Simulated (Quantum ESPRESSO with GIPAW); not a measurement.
# From a shielding tensor to span, skew and asymmetry: 7Li in LiTaO3

A GIPAW calculation (PBEsol, plane-wave PAW, Quantum ESPRESSO with GIPAW in a patched development version; no macroscopic shape term) gives this shielding tensor, in ppm and Cartesian axes, for one Li site of LiTaO3 (atom 17; LiO6; site symmetry -1):

```
     86.676        0.098       -0.514
      0.990       84.375        2.965
      0.387        2.460       84.219
```

The cell is the Pnma form of a database entry, atoms relaxed, static and at 0 K, with no spin-orbit coupling beside its heavy atoms.

Shifts follow from reference lines fitted to measured solids with this functional and these files. 7Li: δ = (87.45 − σ), zero at aqueous Li+, fitted to 8 measured values, from Li2CO3, Li2O, Li2S, Li2Si2O5, LiBr, LiCl, LiF and LiPF6, with a scatter of 0.96 ppm r.m.s., with σ taken with the shape term of a sphere (3.4 ppm here). Kinds of site that fitted badly were split off after the misses were seen, so the scatter is that of the points kept.

**Task.** Find the isotropic shielding, the principal values, span and skew, and the reduced anisotropy and asymmetry, and turn them into shifts.

1. The isotropic value is a third of the trace: (86.676 + 84.375 + 84.219) / 3 = 85.09 ppm.

2. Line positions depend to first order on the symmetric part alone, (σ + σᵀ)/2. The antisymmetric part, at most 0.45 ppm here, drops out. Less the isotropic value, the symmetric part is

```
      1.586        0.544       -0.064
      0.544       -0.715        2.712
     -0.064        2.712       -0.871
```

3. For this traceless matrix D, let p = tr(D²)/6 = 3.183 and q = det(D)/2 = -5.304. With φ = arccos(q / p^(3/2)) / 3 = 53.01°, the eigenvalues are 2√p cos(φ + 120°·m): 2.15, 1.40 and -3.54. So σ11 = 81.55, σ22 = 86.49 and σ33 = 87.24 ppm.

4. Span Ω = σ33 − σ11 = 5.69 ppm. Skew κ = 3(σ_iso − σ22)/Ω = -0.74.

5. In the Haeberlen order, zz is the value farthest from σ_iso (81.55), yy the nearest (86.49). The reduced anisotropy is σ_zz − σ_iso = -3.54 ppm and η = (σ_yy − σ_xx)/(σ_zz − σ_iso) = 0.21.

6. On the shift scale δ = (87.45 − σ − 3.37): δ_iso = -1.01 ppm, δ11 = 2.53, δ22 = -2.41, δ33 = -3.16 ppm. From the shielding alone, a static powder pattern of a rigid site has its edges at δ11 and δ33 and its peak at δ22; the quadrupolar coupling of this nucleus reshapes it and can swamp it. The line's scatter, 0.96 ppm, is the least error to expect on δ_iso. The sphere's term is a rough estimate taken as isotropic; its anisotropy can move the principal values by a few ppm, most in hexagonal and trigonal cells, where this build's susceptibility is unreliable.

Measured cost of this study's runs, whether or not they are used above (PBEsol, LiTaO3, 20 atoms, k-mesh 4×3×5, cutoff 55 Ry), all on 4 MPI ranks of Arm Neoverse N1, shared host:

| program | run | wall time |
| --- | --- | --- |
| Quantum ESPRESSO's pw.x | SCF | 16 min |
| Quantum ESPRESSO's gipaw.x | NMR shieldings | 84 min |

Each time is that of one step. Some steps read the files of earlier runs, which need not all be listed here.

[Banner, clock, file and message-heading lines were taken out of the pw.x and gipaw.x logs.]

[Logs are printed without paths, hosts, clocks, repeated set-up lines and the standing remarks that a program may print on its own settings, such as how far it seeks lower states.]

[Hosts, paths, dates, database ids (printed as entryN), source tags and the programs' standing remarks are cut or masked in the printed files.]

[This study's Quantum ESPRESSO runs used a patched development version (8.0dev).]
